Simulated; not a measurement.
# Ga: valence-band photoemission

Wanted: projected DOS of Ga, weighted into photoemission and X-ray emission spectra, at several levels of theory.

Method: DFT, PBE, plane-wave PAW, default files, scalar-relativistic, in the first sound run; inputs show where later runs differ.

## (1) Starting point

Symmetry: Cmce, No. 64, orthorhombic system. The conventional cell has a = 4.523 Å, b = 7.661 Å, c = 4.524 Å, α = 90.00°, β = 90.00°, γ = 90.00°. Ga has 5 Ga at 2.48 to 2.73 Å nearest.

## (2) The base run

First the ground state, then the DOS by atom and shell, which the cross sections turn into spectra. The DOS is taken on a denser mesh than the density.

The input, input.yaml:

```yaml
crystal:
  lattice:
    - [2.2615, -3.8305, 0.0]
    - [2.2615, 3.8305, 0.0]
    - [0.0, 0.0, 4.524]
  atoms:
    - { symbol: Ga, position: [0.3451, 0.6549, 0.419] }
    - { symbol: Ga, position: [0.1549, 0.8451, 0.919] }
    - { symbol: Ga, position: [0.6549, 0.3451, 0.581] }
    - { symbol: Ga, position: [0.8451, 0.1549, 0.081] }
kpoints:
  mp_grid: { grid: [10, 10, 8] }
  band_path:
    path:
      - [[0.0, 0.0, 0.0], [-0.5, 0.5, 0.0], [-0.337141, 0.662859, 0.0]]
      - [[0.337141, 0.337141, 0.0], [0.0, 0.0, 0.0], [0.0, 0.0, 0.5], [0.337141, 0.337141, 0.5]]
      - [[-0.337141, 0.662859, 0.5], [-0.5, 0.5, 0.5], [-0.5, 0.5, 0.0]]
      - [[0.0, 0.0, 0.0], [0.0, 0.5, 0.0], [0.0, 0.5, 0.5]]
    npoints: 10
scf:
  occupations: { method: fermi_dirac, width: 0.05 }
  n_extra_bands: 12
hamiltonian:
  xc: pbe
  pseudopotentials: { kind: paw }
output:
  forces: true
  stress: true
  dos:
    projected: true
    de: 0.05
    e_range: [-30, 12]
    nscf_kmesh: { grid: [16, 16, 14] }
  fatbands: true
  write_density: true
  write_potential: true
  elf: true
  volumetric_format: npy
```

On the command line:

```console
$ dft run input.yaml --threads 2 --pin off --max-ram 4096MiB --backend cpu --events-out ev --progress --plain --runs-dir out
```

Numbers of over 12 decimals in the logs are rounded to 6 here.

What it wrote:

```text
scf.n_extra_bands = 12 over 26 filled bands (N_el = 52.0): the run solves 38 bands
Engine: dft, aarch64-unknown-linux-gnu
Pseudopotentials: kind: paw
Pseudopotential: Ga, paw, valence charge 13, recommended cutoff 420 eV (normal), Ga.paw
Functional definition: PBE
  parameter kappa = 0.804
  parameter beta = 0.066725
  exchange = pbe_x(kappa = kappa, mu = beta*pi^2/3)
  correlation = pbe_c(beta = beta)
Crystal: 4 atoms, lattice volume = 78.380 Å³
Basis set: ecut = 420 eV, 1517 PW (Γ), exchange–correlation on 60×60×64 points (8 copies of the dense FFT grid, shifted against one another)
Bands: 38, of which v1, the nominal top of the filled ones, is band 26 counted from 1 (25 counted from 0)
Symmetry: 8 space group operations
Space group: Cmce (ITA 64), of the structure as read, at distance tolerance 4.3e-5 Å
k-points: 155 of 800
Non-local potential: Ga, projectors of the file, l = 0: 2, l = 1: 2, l = 2: 3, l = 3: 1
PAW form: soft (Blöchl's): semilocal exchange-correlation on the pseudo side does not see the compensation charge
PAW one-centre angular grid: Ga, 590 points (default); XC on 64 Gauss nodes
Initial density: superposition of atomic densities (neutral atoms: chi_scale 0, normalization atom), corrected by the library's trained network
Initial wavefunctions: pseudopotential atomic-orbital guess
Functional: x = pbe(κ = 0.804, μ = 0.219515), c = pbe(β = 0.066725)
SCF iter   1: F=—  HF=-15132.061488 eV  |F-HF|=—  |Δ(HF+E_count)|=         —  Δρ=1.48e-3  dr2=1.69e-3  ethr=1.77e-3  ⟨swp⟩=5.3  Hψ=22835  notcnv=0  defer=158
preconditioner: auto → Kerker (q_TF=auto, 2.548 Å⁻¹)  [metal: Δε(μ)=0.021 eV  Ē_g=18.976 eV  σ=0.050 eV  W_gap=0.10  n_scr=20 (ndim 8)  ℏωp=30.2 eV  f_vac=0.006  D(μ)=1.04/eV (n_scr^D=2)]
SCF iter   2: F=—  HF=-15132.059539 eV  |F-HF|=—  |Δ(HF+E_count)|=   1.95e-3  Δρ=9.74e-4  dr2=7.74e-4  ethr=3.26e-6  ⟨swp⟩=2.0  Hψ=10290  notcnv=0  defer=397
SCF iter   3: F=—  HF=-15132.059342 eV  |F-HF|=—  |Δ(HF+E_count)|=   1.97e-4  Δρ=5.56e-4  dr2=3.56e-4  ethr=1.49e-6  ⟨swp⟩=2.0  Hψ=8259  notcnv=0  defer=397
SCF iter   4: F=—  HF=-15132.059364 eV  |F-HF|=—  |Δ(HF+E_count)|=   2.18e-5  Δρ=2.61e-4  dr2=4.37e-5  ethr=6.84e-7  ⟨swp⟩=2.0  Hψ=9166  notcnv=0  defer=397
SCF iter   5: F=—  HF=-15132.059353 eV  |F-HF|=—  |Δ(HF+E_count)|=   1.06e-5  Δρ=1.20e-4  dr2=6.63e-6  ethr=8.41e-8  ⟨swp⟩=2.0  Hψ=9185  notcnv=0  defer=397
SCF iter   6: F=—  HF=-15132.059352 eV  |F-HF|=—  |Δ(HF+E_count)|=   1.11e-6  Δρ=2.08e-5  dr2=2.81e-7  ethr=1.27e-8  ⟨swp⟩=2.0  Hψ=9052  notcnv=0  defer=397
SCF iter   7: F=-15132.059352 eV  HF=-15132.059352 eV  |F-HF|=6.10e-8  |Δ(HF+E_count)|=   4.07e-8  Δρ=1.12e-5  dr2=5.68e-8  ethr=1.92e-10  ⟨swp⟩=12.3  Hψ=44905  notcnv=0
SCF 1 converged in 7 iterations: F = -15132.059352 eV  dr2 = 5.68e-8
  Residual-converged pass: ⟨swp⟩=1.0  Hψ=6511  notcnv=0  max |occ|·‖R‖ = 7.1e-9 eV (tolerance 1.0e-8 eV)  dr2=5.68e-8  dr2_onsite=3.78e-8  max |Δocc| = 3.9e-10
  greatest PAW one-centre occupation: 0.994 electrons in one spin orbital (limit 2), on the Ga atom at site 3 (counted from 0), in its partial waves of l = 2
NSCF: frozen V_eff on 94 k-points
NSCF: frozen V_eff on 584 k-points
SCF converged after 7 iterations
Free energy (F): -15132.059352 eV
Harris-Foulkes:  -15132.059352 eV  (|F-HF|=6.10e-8)
Internal energy: -15132.050811 eV  (E = F + TS)
E sigma→0 (E₀):  -15132.055082 eV
Entropy (-TS):   -0.008541 eV (-2.135 meV/atom)
Fermi energy:    9.017636 eV
--- Per-component energies (eV) ---
  E_band       = -179.204034
  E_kinetic    = 461.387612
  E_local      = -7590.321650  (includes V_loc(G=0)·N_el)
  E_nonlocal   = 1690.593905
  E_hartree    = 3560.224782
  E_xc         = -277.584157
  E_vxc        = -233.104015  (∫ρ·V_xc dr)
  E_paw        = -7945.499181  (= ΣΔE_a)
  E_vpaw       = -1628.235461  (= ΣTr[D̂ρ^β])
  E_aug_tail   = -0.000406  (compensation charges beyond the density's cutoff)
  E_ewald      = -5030.851716
  E_smearing   = -0.008541  (= −TS)
  E_closure    = -0.000000  (closes the sum)
  Σ components = -15132.059352   (vs F -15132.059352, Δ=0.00e0)
--- Forces (eV/Å), atoms counted from 1 ---
  atom   1  Ga     0.00000000     0.12264905    -0.03653950
  atom   2  Ga    -0.00000000    -0.12264905    -0.03653950
  atom   3  Ga    -0.00000000    -0.12264905     0.03653950
  atom   4  Ga     0.00000000     0.12264905     0.03653950
  max |Σ_I F_I| component: 2.78e-17 eV/Å
--- Stress (GPa, compression-positive) ---
        1.890827       0.000000       0.000000
        0.000000       2.248312       0.000000
        0.000000       0.000000       1.526129
  P = ⅓ Tr σ = 1.8884 GPa (18.884 kbar)
--- Band table (eV; the first three rows and the last of 155) ---
  k-point 0: bands = [... 22 lower, 5.3542, 7.2912, 7.3703, 8.2722, 9.9606, 9.9893, 10.0968, 14.1085, ... 8 higher]
  k-point 1: bands = [... 22 lower, 6.6301, 7.3950, 7.4881, 8.3517, 9.7731, 10.1287, 10.4158, 13.2318, ... 8 higher]
  k-point 2: bands = [... 22 lower, 7.7053, 7.8347, 7.9387, 8.5700, 9.7482, 10.1215, 10.7772, 12.6070, ... 8 higher]
  k-point 154: bands = [... 22 lower, 3.6458, 3.6458, 7.8001, 7.8001, 8.1231, 8.1231, 15.6987, 15.6987, ... 8 higher]
```

Run time: 40 s. Hardware: 2 threads of Arm Neoverse V2, shared host; peak memory 1.1 GiB; 80 s of CPU time.

This step gave:

| Property | Result |
| --- | --- |
| free energy | -15132.0594 eV |
| energy at zero smearing | -15132.0551 eV |
| smearing term TS | 0.008541 eV |
| Fermi energy | 9.018 eV |
| symmetry operations | 8 |
| pressure | 1.888 GPa |
| zero of energy | Fermi level |
| share of occupied states in no projected shell | 0.0013 of the occupied states in the window |
| DOS at the Fermi level | 0.6659 states/eV/cell |

The electronic bands at the labelled points (eV, zero at the Fermi level; # counts the bands kept):

```csv
point,#3,#4,#5,#6,#7,#8,#9,#10
Γ,-3.69,-1.76,-1.68,-0.78,0.91,0.94,1.05,5.06
halfway,-4.19,-2.66,-2.32,-2.00,1.81,2.85,3.31,3.90
Y,-4.21,-3.25,-1.70,-1.48,1.09,1.21,3.31,3.77
halfway,-5.87,-1.58,-1.53,-1.33,1.41,1.47,1.65,2.36
C0,-6.56,-1.04,-1.02,-0.25,-0.10,1.01,2.01,2.76
jump to Σ0,-6.56,-1.04,-1.02,-0.25,-0.10,1.01,2.01,2.76
halfway,-4.78,-2.81,-1.58,-0.24,0.87,2.23,2.82,3.74
Γ,-3.69,-1.76,-1.68,-0.78,0.91,0.94,1.05,5.06
halfway,-1.34,-1.21,-1.11,-0.48,0.70,1.07,1.73,3.56
Z,-0.19,-0.19,0.02,0.02,0.04,0.04,2.09,2.09
halfway,-4.19,-4.19,-1.77,-1.77,2.50,2.50,3.45,3.45
A0,-6.04,-6.04,-3.61,-3.61,4.08,4.08,5.08,5.08
jump to E0,-6.04,-6.04,-3.61,-3.61,4.08,4.08,5.08,5.08
halfway,-5.44,-5.44,-3.01,-3.01,1.40,1.40,6.42,6.42
T,-5.40,-5.40,-1.25,-1.25,-0.92,-0.92,6.65,6.65
halfway,-4.73,-4.39,-2.74,-1.09,0.81,1.09,2.77,4.43
Y,-4.21,-3.25,-1.70,-1.48,1.09,1.21,3.31,3.77
jump to Γ,-3.69,-1.76,-1.68,-0.78,0.91,0.94,1.05,5.06
halfway,-3.78,-3.41,-1.66,-1.06,1.94,2.32,2.67,3.25
S,-3.47,-3.47,-1.31,-1.31,0.75,0.75,4.08,4.08
halfway,-4.57,-4.57,-1.97,-1.97,1.90,1.90,3.71,3.71
R,-6.21,-6.21,-1.54,-1.54,0.51,0.51,7.11,7.11
```

Of the projections kept (Ga s, Ga p, not projected), the largest for each band there; the rest of the weight can lie on other orbitals:

```csv
point,#3,#4,#5,#6,#7,#8,#9,#10
Γ,Ga p 0.69,Ga s 0.77,Ga p 0.99,Ga p 0.98,Ga p 0.95,Ga p 0.49,Ga p 0.97,Ga p 0.69
Y,Ga s 0.94,Ga p 1.00,Ga s 0.54,Ga p 0.92,Ga p 0.90,Ga p 0.90,Ga p 0.68,Ga p 0.98
C0,Ga p 0.57,Ga p 0.64,Ga p 0.99,Ga p 0.79,Ga s 0.54,Ga p 0.53,Ga p 0.92,Ga p 0.67
Σ0,Ga p 0.57,Ga p 0.64,Ga p 0.99,Ga p 0.79,Ga s 0.54,Ga p 0.53,Ga p 0.92,Ga p 0.67
Γ,Ga p 0.69,Ga s 0.77,Ga p 0.99,Ga p 0.98,Ga p 0.95,Ga p 0.49,Ga p 0.97,Ga p 0.69
Z,Ga s 0.78,Ga s 0.78,Ga p 0.91,Ga p 0.91,Ga p 0.98,Ga p 0.98,Ga p 0.82,Ga p 0.82
```

The DOS has structure finer than the step of the table below, so its rows give means over 1 eV, whole bins alone (the curve runs from -16.7 to 8.12 eV). Peaks (eV: height): total -15.1: 87.4, -14.8: 73.4; Ga 4p -1.3: 1.92, 3.8: 1.57, 5.0: 1.65, 6.3: 1.58; Ga 4s -7.2: 0.649, -5.5: 0.627, -3.3: 0.483, 1.1: 0.801; Ga 3d -15.1: 87.0, -14.8: 73.1.

Table of DOS by E, zero at the Fermi level; means over each step; values in states/eV/cell:

```csv
E (eV),total,Ga 4p,Ga 4s,Ga 3d
-16,0,0,0,0
-15,39.7,0.107,0.0589,39.5
-14,0.324,4.7e-4,1.4e-4,0.324
-13,0,0,0,0
-12,0,0,0,0
-11,0.134,0.0271,0.106,2.0e-4
-10,0.561,0.210,0.345,0.00269
-9,0.844,0.374,0.458,0.00751
-8,0.874,0.400,0.460,0.00960
-7,1.08,0.481,0.580,0.0128
-6,1.04,0.502,0.521,0.0105
-5,1.24,0.617,0.604,0.0117
-4,0.973,0.523,0.436,0.00891
-3,1.36,0.946,0.397,0.0101
-2,1.58,1.29,0.274,0.0108
-1,1.82,1.58,0.218,0.0124
0,0.857,0.691,0.147,0.00633
1,1.86,1.21,0.587,0.0119
2,1.63,1.12,0.432,0.00903
3,1.88,1.35,0.409,0.00916
4,1.95,1.44,0.336,0.00801
5,2.11,1.56,0.317,0.00712
6,2.03,1.44,0.274,0.00512
7,1.96,1.32,0.233,0.00369
```

Simulated valence spectra by photon energy, shown to 13 eV, since a deeper line would dwarf them at some energies; the 100 % can be that line's tail at the edge; this run's widths, added to any smearing of the DOS itself: Gaussian 0.6 eV, Lorentzian 0.1 eV plus 0.03 an eV of depth. The intensity by binding energy, zero at the Fermi level; values in % of the maximum within 13 eV:

```csv
binding energy (eV),21.2 eV,40.8 eV,60 eV,1486.7 eV,5950 eV
-1,1.42,1.85,1.53,2.09,1.83
0,27.2,9.18,3.72,12.9,21.2
1,93.7,26.2,8.29,37.7,62.8
2,77.0,24.8,8.68,36.2,66.4
3,57.4,24.6,9.85,36.9,77.9
4,34.0,21.7,10.1,33.1,76.8
5,37.5,26.9,12.7,41.4,99.2
6,32.0,25.2,12.7,38.3,89.7
7,29.5,26.8,14.3,40.2,93.3
8,24.8,24.9,14.5,35.9,77.6
9,22.0,26.2,16.6,36.5,73.5
10,12.9,25.9,19.3,33.3,55.8
11,3.13,27.3,25.1,29.8,24.8
12,-,43.9,43.6,44.3,14.4
```

Maxima picked by a test of local sharpness, so broad peaks and shoulders can be missing; peaks within 0.45 eV of a curve's cut are left out. Valence peaks, by row:

```csv
photon energy (eV),binding energy (eV),height (% of the maximum within 13 eV),main shell,its share (%)
21.2,6.95,29.53,Ga 4p,97.13
21.2,5.2,37.96,Ga 4p,97.64
21.2,1.3,100,Ga 4p,99.62
40.8,14.85,2869,Ga 3d,99.92
40.8,7.05,26.89,Ga 4s,54.51
40.8,5.3,27.3,Ga 4s,56.61
40.8,3,24.59,Ga 4p,43
40.8,1.35,28.34,Ga 4p,65.28
60,14.85,2874,Ga 3d,99.98
1487,14.85,2863,Ga 3d,99.88
1487,8.95,36.49,Ga 4s,55.32
1487,7.05,40.25,Ga 4s,64.32
1487,5.25,41.92,Ga 4s,65.2
1487,3.05,36.96,Ga 4s,51.05
1487,1.4,40.9,Ga 4p,63.09
5950,14.85,754.1,Ga 3d,98.87
5950,7,93.38,Ga 4s,88.51
5950,5.2,100,Ga 4s,87.16
5950,3.15,78.89,Ga 4s,77.61
5950,1.5,69.79,Ga 4s,55.63
```

Shapes are the site's partial DOS without matrix elements, which overweights lines from ligand s bands. Intensity against emission energy less the core level's binding energy, zero at the Fermi level; read off at these points; values in % of the unpolarised maximum:

```csv
emission energy less the core level's binding energy (eV),Ga K-beta valence,"Ga K-beta valence, E along x","Ga K-beta valence, E along y","Ga K-beta valence, E along z",Ga L3-N1
-16.50,2.79,2.82,2.80,2.76,2.23
-16.00,3.54,3.59,3.53,3.50,3.13
-15.50,4.55,4.64,4.51,4.50,5.13
-15.00,5.40,5.52,5.33,5.35,7.62
-14.50,5.44,5.55,5.39,5.38,6.42
-14.00,5.05,5.13,5.03,4.99,4.81
-13.50,4.91,4.98,4.90,4.85,4.59
-13.00,5.19,5.26,5.17,5.12,5.19
-12.50,5.88,5.98,5.85,5.81,6.51
-12.00,7.09,7.22,7.03,7.00,9.04
-11.50,9.04,9.23,8.93,8.94,14.4
-11.00,12.1,12.4,11.9,11.9,26.4
-10.50,16.3,16.7,16.0,16.1,43.0
-10.00,21.3,22.0,20.6,21.1,56.4
-9.50,26.3,27.5,25.0,26.3,67.1
-9.00,30.7,32.7,28.2,31.1,74.6
-8.50,34.3,37.2,30.3,35.4,78.6
-8.00,37.4,41.0,32.5,38.8,82.6
-7.50,40.4,43.9,36.0,41.4,89.3
-7.00,43.3,45.6,41.3,42.8,95.0
-6.50,46.0,46.9,47.1,43.9,92.4
-6.00,49.3,49.0,52.9,46.0,94.8
-5.50,52.8,51.2,58.5,48.8,99.3
-5.00,55.6,52.5,63.0,51.3,99.0
-4.50,58.2,54.1,66.5,54.0,92.4
-4.00,62.5,57.7,71.1,58.5,80.8
-3.50,69.9,64.8,78.7,66.0,74.3
-3.00,79.1,74.1,88.1,75.0,69.7
-2.50,88.0,82.0,98.0,83.7,59.8
-2.00,96.0,86.8,108,92.6,52.2
-1.68,99.4,87.6,113,96.9,48.9
-1.50,99.9,86.9,115,97.9,46.9
-1.00,93.8,79.9,108,92.3,39.7
-0.50,76.6,65.5,87.9,75.2,30.9
0.00,54.1,46.9,60.8,53.2,18.7
0.50,35.1,30.6,39.0,34.4,9.08
1.00,23.2,20.3,25.8,22.7,5.64
```

Window up to 8.1 eV. Shell moments, by row:

```csv
element,shell,occupied states an atom,centre of occupied part (eV),rms width of occupied part (eV),centre up to the window's top (eV),rms width up to the window's top (eV)
Ga,4s,1.133,-6.001,2.87,-2.351,5.343
Ga,4p,1.871,-3.895,3.069,0.9292,4.823
Ga,3d,9.983,-14.85,0.5515,-14.82,0.8922
```

The broadened DOS, unweighted empty DOS by E, zero at the Fermi level; read off at these points:

```csv
E (eV),"broadened DOS, unweighted empty DOS (states/eV/cell)"
-0.750,0.00133
-0.500,0.0171
-0.250,0.100
0.000,0.319
0.250,0.670
0.500,1.11
0.750,1.57
1.000,1.93
1.175,2.03
1.250,2.02
1.500,1.87
1.750,1.67
2.000,1.57
2.250,1.64
2.500,1.76
2.750,1.87
3.000,1.92
3.250,1.89
3.500,1.87
3.750,1.92
4.000,1.94
4.250,1.98
4.500,2.09
4.750,2.15
5.000,2.13
5.250,2.02
5.500,1.89
5.750,1.90
6.000,2.05
6.250,2.14
6.500,2.07
6.750,1.93
7.000,1.92
7.250,2.02
```

Electrostatic potential energy in the bc plane of the conventional cell at fractional x = 0.000, with atoms of Ga within 0.2 Å of it. With pseudopotentials it is smooth inside the atoms' cores, unlike the true potential.

Ten even steps from '_' (-14 eV) to '@' (13 eV), each cell a mean:
```
##++..__..++%%@@@@@@@@@@@@@@%%==________==
%%%%**++**##%%%%%%@@@@@@@@@@%%==________++
@@@@@@%%%%##==--==##@@@@@@@@%%**::____--##
@@@@@@@@##--______--##@@%%%%######****##%%
@@@@@@@@**..______..**##++----++##%%%%@@@@
@@@@@@@@##..______::**++..____..**%%@@@@@@
@@@@@@@@%%==..__..++##==________==%%@@@@@@
@@@@%%%%%%##**++**%%%%==________==%%@@@@@@
@@##==--==##%%%%@@@@@@##--____--##%%@@@@@@
##--______--##@@@@@@@@%%##****######%%%%@@
**..______..##@@@@@@@@@@@@%%%%##++----++##
**..______..##@@@@@@@@@@@@@@%%++..____..++
```
Columns run along b (7.7 Å; values clipped at the 3rd and 97th percentile), rows up along c (4.5 Å), edges of the conventional cell, whose origin can differ from the input's. Atoms in or near the plane, at fractional coordinates: Ga at (0.65, 0.42), Ga at (0.85, 0.92), Ga at (0.35, 0.58), Ga at (0.15, 0.08).

Valence density in the bc plane of the conventional cell at fractional x = 0.000, with atoms of Ga within 0.2 Å of it. It is the smooth field of the valence electrons, not physical close to the nuclei.

Ten steps, logarithmic in the rise over the least value, from '_' (0 e/Å³) to '@' (34 e/Å³), each cell a mean:
```
....----::..__________________..++@@@@++::
..__..........________________..==%%%%==..
__________........____________..::----::..
__________::==**==..__________........____
________..--##@@##--......::::....________
________..::##@@**::....--++++--..________
__________..----::....::++@@@@++..________
________..........__....==%%%%==..________
____........__________..::----::..________
__::==**==..______________........________
..--##@@##::..________________....::::....
..::##@@**::..________________..--++++--..
```
Columns run along b (7.7 Å), rows up along c (4.5 Å), edges of the conventional cell, whose origin can differ from the input's. Atoms in or near the plane, at fractional coordinates: Ga at (0.65, 0.42), Ga at (0.85, 0.92), Ga at (0.35, 0.58), Ga at (0.15, 0.08).

ELF in the bc plane of the conventional cell at fractional x = 0.000, with atoms of Ga within 0.2 Å of it. It is the smooth field of the valence electrons, not physical close to the nuclei.

Ten even steps from '_' (0.04) to '@' (0.58), each cell a mean:
```
@@**--::--++##**--..______::====....__::**
@@##++==++####**++--::____::====::____::++
**++==++****++========--::--++++==----==++
::....--====::..::==##%%**++++####++======
____..--==--__..__==%%@@++====++####++--..
____::====--____..++@@%%==....--++**==..__
__..--****++--::==**@@**::..__..====::____
::--++**####++==++##@@++::____::====::____
========++****++==++**++==----==++++--::--
##==::..::==++--....::======++####++++**%%
%%==__..__--==--..____..--++####++====**@@
@@==..__..--====..______..==**++--....==%%
```
Columns run along b (7.7 Å), rows up along c (4.5 Å), edges of the conventional cell, whose origin can differ from the input's. Atoms in or near the plane, at fractional coordinates: Ga at (0.65, 0.42), Ga at (0.85, 0.92), Ga at (0.35, 0.58), Ga at (0.15, 0.08).

The spectra weight each projected shell by its atomic cross section (Dirac–Hartree–Slater) and angular factor, for unpolarised light with the analyser at 90° from the beam. Broadening, on top of any smearing of the DOS itself: a Gaussian of 0.6 eV and a Lorentzian of 0.1 eV plus 0.03 times the binding energy (full widths), Fermi edge at 300 K. Curves are cut 10 eV under the photon energy, above any shell that the free atom's threshold puts out of reach, or at the lower edge of the window: 11.2 eV at 21.2 eV, 16.7 eV at 40.8 eV, 16.7 eV at 60 eV, 16.7 eV at 1486.7 eV and 16.7 eV at 5950 eV. Dipole terms alone, which is rough above 3 keV; no background, satellites or final-state effects.

(Continued in part 2 of 4.)

[Logs are printed without paths, hosts, clocks, repeated set-up lines and the standing remarks that a program may print on its own settings, such as how far it seeks lower states.]

[Hosts, paths, dates, database ids (printed as entryN), source tags and the programs' standing remarks are cut or masked in the printed files.]

[Maps of the electrostatic potential energy from the program leave out the sawtooth potential of an applied field or a dipole correction, so their vacuum need not be flat; work functions include it.]

[Peak lists hold at most the 14 tallest peaks of each spectrum; further lines can be left out.]
